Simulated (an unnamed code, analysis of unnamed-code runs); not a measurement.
# Core levels around Zn_Al in Al2ZnS4 (Fd-3m)

Aim: core-level binding energies of the atoms next to Zn_Al in Al2ZnS4 (Fd-3m), against far atoms. Model: a cell of 56 host atoms with 1 Al taken out and 1 Zn put in, relaxed beforehand.

Method: plane-wave PAW DFT, PBEsol; single point of a charged defect supercell with a full core hole on one atom; PAW set soft_1, in the unnamed code.

## 1. The structure

The cell holds 56 atoms: 15 Al, 9 Zn and 32 S. Cell: a = 9.974 Å, b = 9.974 Å, c = 9.974 Å, α = 90.0°, β = 90.0°, γ = 90.0°. It derives from Al2ZnS4 (space group Fd-3m). Nearest the centre at fractional (0.625, 0.625, 0.625): Zn12 at 0.00 Å, S44 at 2.46 Å, S26 at 2.47 Å, S56 at 2.47 Å, S48 at 2.47 Å, S40 at 2.47 Å, S51 at 2.47 Å, Al6 at 3.51 Å. The cell carries charge −1.

The cell's shortest repeat is 10.0 Å.

## 2. A core hole on one atom

The cell is charged (−1), so each hole is a run of its own, at one more unit of charge.

File core.qm1.Zn_a/input.yaml:

```yaml
crystal:
  lattice:
    - [9.97351626, 0.0, 0.0]
    - [0.0, 9.97351626, 0.0]
    - [0.0, 0.0, 9.97351626]
  atoms:
    - { symbol: Al, position: [0.37626709568, 0.37581388564, 0.62554570615] }
    - { symbol: Al, position: [0.37537117918, 0.87446453594, 0.12511624918] }
    - { symbol: Al, position: [0.87490124774, 0.37493576489, 0.12510389553] }
    - { symbol: Al, position: [0.87401541966, 0.87357658264, 0.62469129671] }
    - { symbol: Al, position: [0.37537335872, 0.12469233167, 0.87488802367] }
    - { symbol: Al, position: [0.37624484527, 0.62512058108, 0.37624040159] }
    - { symbol: Al, position: [0.87491021352, 0.12470208887, 0.37534810297] }
    - { symbol: Al, position: [0.87399182273, 0.62425746269, 0.87398039829] }
    - { symbol: Al, position: [0.12513528025, 0.12469723185, 0.62512295472] }
    - { symbol: Al, position: [0.12512704222, 0.62470437009, 0.12509932228] }
    - { symbol: Al, position: [0.62514108585, 0.1247015719, 0.125108721] }
    - { symbol: Zn, position: [0.62513981065, 0.62472563767, 0.62505223893] }
    - { symbol: Al, position: [0.12513777167, 0.37492867342, 0.87487274022] }
    - { symbol: Al, position: [0.12513754128, 0.87446368887, 0.37534825868] }
    - { symbol: Al, position: [0.62556672338, 0.37581313119, 0.37623670947] }
    - { symbol: Al, position: [0.624700395, 0.87355871465, 0.87399051431] }
    - { symbol: Zn_a, position: [0.25003017757, 0.24959931339, 0.25000714089] }
    - { symbol: Zn, position: [0.24873999472, 0.74765299754, 0.74808188733] }
    - { symbol: Zn, position: [0.74809364659, 0.24829280836, 0.74807584257] }
    - { symbol: Zn, position: [0.74810623027, 0.7476756777, 0.24872997073] }
    - { symbol: Zn, position: [0.00022761108, -0.00019716274, 0.00021783569] }
    - { symbol: Zn, position: [0.00152992693, 0.50172877465, 0.50214631187] }
    - { symbol: Zn, position: [0.50216335452, 0.00110577759, 0.50213914613] }
    - { symbol: Zn, position: [0.50216893174, 0.50174363957, 0.00150167846] }
    - { symbol: S, position: [0.38372673622, 0.11537086034, 0.11579470946] }
    - { symbol: S, position: [0.37822708359, 0.61379853063, 0.6142228332] }
    - { symbol: S, position: [0.8856701443, 0.11539081188, 0.61560931881] }
    - { symbol: S, position: [0.8856548322, 0.6151965087, 0.11579818426] }
    - { symbol: S, position: [0.36646408733, 0.36601829851, 0.86725334316] }
    - { symbol: S, position: [0.3664557497, 0.8668338852, 0.36644154775] }
    - { symbol: S, position: [0.86727623379, 0.36602550034, 0.3664298734] }
    - { symbol: S, position: [0.86668036545, 0.86624390116, 0.86666904453] }
    - { symbol: S, position: [0.38358570708, 0.38313908461, 0.38356452385] }
    - { symbol: S, position: [0.38299366987, 0.88336805123, 0.88379189841] }
    - { symbol: S, position: [0.88380741856, 0.38255066067, 0.88378468291] }
    - { symbol: S, position: [0.8838167298, 0.88337639274, 0.38297888629] }
    - { symbol: S, position: [0.36460325555, 0.13400427507, 0.63463002228] }
    - { symbol: S, position: [0.36459811459, 0.63420898752, 0.13441900022] }
    - { symbol: S, position: [0.86655242128, 0.13403136565, 0.13444187262] }
    - { symbol: S, position: [0.8720369716, 0.6355895129, 0.63599473544] }
    - { symbol: S, position: [0.13444083837, 0.36416113893, 0.63461379017] }
    - { symbol: S, position: [0.13445894908, 0.86611915256, 0.13443728589] }
    - { symbol: S, position: [0.6346409061, 0.36417105752, 0.13441301131] }
    - { symbol: S, position: [0.63602409156, 0.87161720633, 0.63599656704] }
    - { symbol: S, position: [0.13446443959, 0.13402431433, 0.86653472935] }
    - { symbol: S, position: [0.13443266195, 0.63420486793, 0.3645717291] }
    - { symbol: S, position: [0.63465259677, 0.13400145018, 0.36457253911] }
    - { symbol: S, position: [0.63601039629, 0.63558141334, 0.87198545762] }
    - { symbol: S, position: [0.11581017189, 0.3832857476, 0.11578415279] }
    - { symbol: S, position: [0.11583318081, 0.88522658707, 0.61561130769] }
    - { symbol: S, position: [0.61425170568, 0.37779277772, 0.61421971891] }
    - { symbol: S, position: [0.61562878616, 0.88522663408, 0.11581067365] }
    - { symbol: S, position: [0.11581741696, 0.11537190591, 0.38370427787] }
    - { symbol: S, position: [0.11581959783, 0.61518231822, 0.88563364887] }
    - { symbol: S, position: [0.61563113849, 0.11537996175, 0.8856460947] }
    - { symbol: S, position: [0.61423733166, 0.61380423161, 0.37819230971] }
basis:
  ecutwfc: 420
  xc_grid: 2
hamiltonian:
  xc: pbesol
  pseudopotentials:
    kind: paw
    core_hole: { Zn_a: "2p" }
    paw: { folder: soft_1 }
    xc_functional: pbe
kpoints:
  mp_grid: { grid: [1, 1, 1] }
magnetization:
  spin_polarized: true
  initial_magnetization: 0
  spin_locking: { lock_magnetization: hard }
scf:
  occupations: { method: fermi_dirac, width: 0.01 }
  max_iter: 60
output: {}
```

On the command line:

```sh
> dft run input.yaml --threads 4 --pin off --max-ram 7536MiB --backend cpu --events-out ev --progress --plain --runs-dir out
```

Numbers of over 12 decimals in the logs are rounded to 6 here.

Log:

```text
[... repeated set-up lines and file paths are left out, and long positions are rounded to six places ...]
Warning: at least one further symmetry operation maps every atom of the structure, as the run holds it, onto an atom to within 3.22e-5 (fractional), and is not used: no operation is sought that the atoms, as the run holds them, miss by more than 2.00e-5, [...]
Engine: dft, aarch64-unknown-linux-gnu
Pseudopotentials: kind: paw
Pseudopotential: Al, paw, valence charge 3, recommended cutoff 420 eV (normal), soft_1/Al.paw
Pseudopotential: Zn, paw, valence charge 12, recommended cutoff 420 eV (normal), soft_1/Zn.paw
Pseudopotential: Zn_a, paw, valence charge 13, recommended cutoff 420 eV (normal), soft_1/Zn.paw, 2p core hole on 1 atom (core spin parallel to the valence's): core energy change +1341.911691 eV an atom, in the total energy; scattering error 0.022 eV; [...]
Pseudopotential: S, paw, valence charge 6, recommended cutoff 420 eV (normal), soft_1/S.paw
Several datasets of one element share the cell: Zn, Zn_a
Functional definition: PBEsol
  exchange = pbesol_x
  correlation = pbesol_c
Crystal: 56 atoms, lattice volume = 992.076 Å³
Basis set: ecut = 420 eV, 19381 PW (Γ), exchange–correlation on 144×144×144 points (8 copies of the dense FFT grid, shifted against one another)
Bands: 229, of which v1, the nominal top of the filled ones, is band 173 counted from 1 (172 counted from 0)
Symmetry: 1 space group operations
Space group: P1 (ITA 1), of the structure as read, at distance tolerance 1.0e-4 Å
k-points: 1
Non-local potential: Al, projectors of the file, l = 0: 2, l = 1: 2, l = 2: 1
Non-local potential: Zn, projectors of the file, l = 0: 2, l = 1: 2, l = 2: 3, l = 3: 1
Non-local potential: Zn_a, projectors of the file, l = 0: 2, l = 1: 2, l = 2: 3, l = 3: 1
Non-local potential: S, projectors of the file, l = 0: 2, l = 1: 2, l = 2: 1
PAW form: soft (Blöchl's): semilocal exchange-correlation on the pseudo side does not see the compensation charge
PAW frozen core: Al, regenerated for the run's functional, and the local potential with it (the file was generated under x = pbe(κ = 0.804, μ = 0.219515), c = pbe(β = 0.066725))
PAW frozen core: Zn, regenerated for the run's functional, and the local potential with it (the file was generated under x = pbe(κ = 0.804, μ = 0.219515), c = pbe(β = 0.066725))
PAW frozen core: Zn_a, regenerated for the run's functional, and the local potential with it (the file was generated under x = pbe(κ = 0.804, μ = 0.219515), c = pbe(β = 0.066725))
PAW frozen core: S, regenerated for the run's functional, and the local potential with it (the file was generated under x = pbe(κ = 0.804, μ = 0.219515), c = pbe(β = 0.066725))
PAW one-centre angular grid: Al, 110 points (default); XC on 64 Gauss nodes
PAW one-centre angular grid: Zn, 590 points (default); XC on 64 Gauss nodes
PAW one-centre angular grid: Zn_a, 590 points (default); XC on its mesh's 2673 points in the sphere
PAW one-centre angular grid: S, 110 points (default); XC on 64 Gauss nodes
Initial density: superposition of atomic densities (chi_scale 0.1, normalization cell, long waves kept (reshape's long-wave potential 0.18 eV rms))
Initial wavefunctions: pseudopotential atomic-orbital guess
Functional: x = pbesol(κ = 0.804, μ = 0.123457), c = pbesol(β = 0.046)
SCF iter   1: F=—  HF=-64749.790973 eV  |F-HF|=—  |Δ(HF+E_count)|=         —  Δρ=2.50e-2 (↑2.50e-2 ↓2.50e-2)  dr2=1.96e1  dr2_m=1.54e-9  M=0.000 μB ∫|m|=0.000 μB  β_m=0.30  ethr=3.10e-3  ⟨swp⟩=10.0  Hψ=2650  notcnv=0  defer=66
preconditioner: auto → Resta (q_TF=auto, 2.289 Å⁻¹)  ε∞=4.7  [insulator: Δε(μ)=2.241 eV  Ē_g=11.425 eV  σ=0.010 eV  W_gap=1.00  n_scr=202 (ndim 8)  ℏωp=21.9 eV  f_vac=0.000  D(μ)=0.00/eV (n_scr^D=0)  ε∞_Penn≈4.7]
spin=Collinear: Resta preconditioning applied to the charge; magnetization (m = ρ↑ − ρ↓) channel mixes plain (no charge-response kernel on spin).
SCF iter   2: F=—  HF=-64746.141394 eV  |F-HF|=—  |Δ(HF+E_count)|=    3.65e0  Δρ=1.50e-2 (↑1.50e-2 ↓1.48e-2)  dr2=7.94e0  dr2_m=1.75e-3  M=0.000 μB ∫|m|=0.042 μB  β_m=0.50  ethr=3.10e-3  ⟨swp⟩=2.0  Hψ=846  notcnv=0  defer=98
SCF iter   3: F=—  HF=-64743.878045 eV  |F-HF|=—  |Δ(HF+E_count)|=    2.26e0  Δρ=5.30e-3 (↑5.30e-3 ↓5.30e-3)  dr2=8.90e-1  dr2_m=4.00e-6  M=0.000 μB ∫|m|=0.041 μB  β_m=0.53  ethr=2.30e-3  ⟨swp⟩=3.0  Hψ=884  notcnv=0  defer=102
SCF iter   4: F=—  HF=-64743.706941 eV  |F-HF|=—  |Δ(HF+E_count)|=   1.71e-1  Δρ=2.17e-3 (↑2.17e-3 ↓2.15e-3)  dr2=1.11e-1  dr2_m=7.21e-5  M=0.000 μB ∫|m|=0.042 μB  β_m=0.74  ethr=2.57e-4  ⟨swp⟩=2.0  Hψ=636  notcnv=0  defer=102
SCF iter   5: F=—  HF=-64743.724178 eV  |F-HF|=—  |Δ(HF+E_count)|=   1.72e-2  Δρ=6.42e-4 (↑5.42e-4 ↓6.42e-4)  dr2=1.02e-2  dr2_m=4.89e-5  M=0.000 μB ∫|m|=0.041 μB  β_m=0.69  ethr=3.19e-5  ⟨swp⟩=2.0  Hψ=884  notcnv=0  defer=102
SCF iter   6: F=—  HF=-64743.721748 eV  |F-HF|=—  |Δ(HF+E_count)|=   2.43e-3  Δρ=2.55e-4 (↑2.55e-4 ↓2.29e-4)  dr2=1.78e-3  dr2_m=1.32e-5  M=0.000 μB ∫|m|=0.041 μB  β_m=0.64  ethr=2.94e-6  ⟨swp⟩=2.0  Hψ=712  notcnv=0  defer=102
SCF iter   7: F=—  HF=-64743.721953 eV  |F-HF|=—  |Δ(HF+E_count)|=   2.05e-4  Δρ=1.16e-4 (↑1.13e-4 ↓1.16e-4)  dr2=4.97e-4  dr2_m=3.07e-6  M=0.000 μB ∫|m|=0.041 μB  β_m=0.80  ethr=5.13e-7  ⟨swp⟩=2.0  Hψ=702  notcnv=0  defer=102
SCF iter   8: F=—  HF=-64743.722463 eV  |F-HF|=—  |Δ(HF+E_count)|=   5.10e-4  Δρ=1.05e-4 (↑1.02e-4 ↓1.05e-4)  dr2=2.75e-4  dr2_m=9.73e-8  M=0.000 μB ∫|m|=0.042 μB  β_m=0.67  ethr=1.44e-7  ⟨swp⟩=2.0  Hψ=702  notcnv=0  defer=102
SCF iter   9: F=—  HF=-64743.722404 eV  |F-HF|=—  |Δ(HF+E_count)|=   5.86e-5  Δρ=1.62e-5 (↑1.46e-5 ↓1.62e-5)  dr2=1.31e-5  dr2_m=8.06e-8  M=0.000 μB ∫|m|=0.042 μB  β_m=0.74  ethr=7.95e-8  ⟨swp⟩=2.0  Hψ=702  notcnv=0  defer=102
SCF iter  10: F=—  HF=-64743.723028 eV  |F-HF|=—  |Δ(HF+E_count)|=   6.24e-4  Δρ=9.92e-6 (↑9.92e-6 ↓9.90e-6)  dr2=2.27e-6  dr2_m=7.60e-9  M=0.000 μB ∫|m|=0.042 μB  β_m=0.87  ethr=3.78e-9  ⟨swp⟩=2.0  Hψ=874  notcnv=0  defer=102
SCF iter  11: F=—  HF=-64743.723029 eV  |F-HF|=—  |Δ(HF+E_count)|=   1.59e-6  Δρ=4.24e-6 (↑4.24e-6 ↓4.24e-6)  dr2=3.90e-7  dr2_m=4.92e-11  M=0.000 μB ∫|m|=0.042 μB  β_m=0.74  ethr=6.57e-10  ⟨swp⟩=2.0  Hψ=665  notcnv=0  defer=102
SCF iter  12: F=—  HF=-64743.723029 eV  |F-HF|=—  |Δ(HF+E_count)|=   6.64e-8  Δρ=2.65e-6 (↑2.65e-6 ↓2.64e-6)  dr2=1.46e-7  dr2_m=1.59e-10  M=0.000 μB ∫|m|=0.042 μB  β_m=0.61  ethr=2.89e-11  ⟨swp⟩=4.0  Hψ=1170  notcnv=0
SCF iter  13: F=-64743.723029 eV  HF=-64743.723029 eV  |F-HF|=1.27e-9  |Δ(HF+E_count)|=   3.76e-8  Δρ=6.76e-7 (↑6.73e-7 ↓6.76e-7)  dr2=1.44e-8  dr2_m=2.80e-11  M=0.000 μB ∫|m|=0.042 μB  ethr=2.89e-11  ⟨swp⟩=3.0  Hψ=888  notcnv=0
SCF 1 converged in 13 iterations: F = -64743.723029 eV  dr2 = 1.44e-8
  greatest PAW one-centre occupation: 0.996 electrons in one spin orbital (limit 2), on the Zn atom at site 16 (counted from 0), in its partial waves of l = 2
SCF converged after 13 iterations
Stability checked in part: among states of this total moment the steps that led to this state did not find it unstable. No probe was made; neither looks for a lower state of another moment (fixed_total_moment; see scf.lower_state_search)
Magnetization: 0.0000 μB (173.0000 up, 173.0000 down)
Absolute magnetization: 0.0708 μB (∫|ρ↑−ρ↓|, with the PAW one-centre terms)
Spin contamination: 0.0004 ħ² per cell (⟨S²⟩ above its minimum at these occupations)
Per-site moments (μB) at R_I (Å): [(-3.158265747167888e-5, 0.980227), (-3.3170724195916725e-5, 0.990163), (-3.317950878742124e-5, 0.990181), [... 53 left out ...]
Free energy (F): -64743.723029 eV
Harris-Foulkes:  -64743.723029 eV  (|F-HF|=1.27e-9)
Internal energy: -64743.723029 eV  (E = F + TS)
E sigma→0 (E₀):  -64743.723029 eV
Fermi energy:    7.429613 (↑ 7.427793, ↓ 7.432486) eV
--- Per-component energies (eV) ---
  E_band       = 246.000249
  E_kinetic    = 5112.901627
  E_local      = -24929.630500  (includes V_loc(G=0)·N_el)
  E_nonlocal   = 8612.633948
  E_hartree    = 9566.867805
  E_xc         = -4109.856469
  E_vxc        = -3593.050213  (∫ρ·V_xc dr)
  E_paw        = -42437.779877  (= ΣΔE_a)
  E_vpaw       = -4090.594535  (= ΣTr[D̂ρ^β])
  E_aug_tail   = -0.002205  (compensation charges beyond the density's cutoff)
  E_ewald      = -17909.417363
  E_core_change = 1350.560004  (= ΣΔE_core)
  E_smearing   = -0.000000  (= −TS)
  E_closure    = -0.000000  (closes the sum)
  Σ components = -64743.723029   (vs F -64743.723029, Δ=0.00e0)
```

Wall time 13 s (4 threads of Arm Neoverse V2, shared host); peak memory 1.6 GiB.

In the SCF lines HF is the Harris–Foulkes energy and dr2 the Hartree energy of the density residual, in eV; the loop may stop once dr2 is under the threshold and the program's other checks hold. Hψ counts applications of the Hamiltonian.

## 3. The other atoms

The same input with the label on another atom. Differences of total energies between atoms of one element are shifts of the binding energy; the hole's own image term cancels, but its interaction with the images of the charged defect depends on where it sits, and is left in.

| atom | shell | distance (Å) | shift from the farthest atom (eV) | time |
| --- | --- | --- | --- | --- |
| Al6 | 2p | 3.51 | -0.08 | 11 s |
| Al10 | 2p | 7.05 | +0.00 | 11 s |
| S44 | 2p | 2.46 | -0.35 | 12 s |
| S32 | 2p | 4.17 | -0.10 | 11 s |
| S49 | 2p | 7.33 | +0.00 | 11 s |
| Zn12 | 2p | 0.00 | -0.82 | 13 s |
| Zn23 | 2p | 4.13 | -0.10 | 13 s |
| Zn17 | 2p | 6.48 | +0.00 | 13 s |

## 4. Results

| Quantity | Value |
| --- | --- |
| shift of Zn 2p on Zn12, 0.0 Å from the centre | -0.82 eV |
| shift of S 2p on S44, 2.5 Å from the centre | -0.35 eV |
| shift of S 2p on S32, 4.2 Å from the centre | -0.10 eV |
| shift of Zn 2p on Zn23, 4.1 Å from the centre | -0.10 eV |

The largest shift is -0.82 eV, on Zn12: a lower binding energy, as for an atom that has gained charge or whose hole is screened by the defect's electrons. Total-energy differences hold the final-state screening. The far atom is only some ångströms off, so it stands for the bulk roughly; holes see their images. Limits: sampling at the zone centre alone can move energies of charged and open-shell states by tenths of an eV or more in cells of this size; PBEsol makes the gap too small and tends to spread out bound carriers.

[Logs are printed without paths, hosts, clocks, repeated set-up lines and the standing remarks that a program may print on its own settings, such as how far it seeks lower states.]

[Hosts, paths, dates, database ids (printed as entryN), source tags and the programs' standing remarks are cut or masked in the printed files.]

[For some hosts the program warned that the k-mesh of the response run may be too coarse for force constants and the static dielectric constant; such warnings are not shown here.]
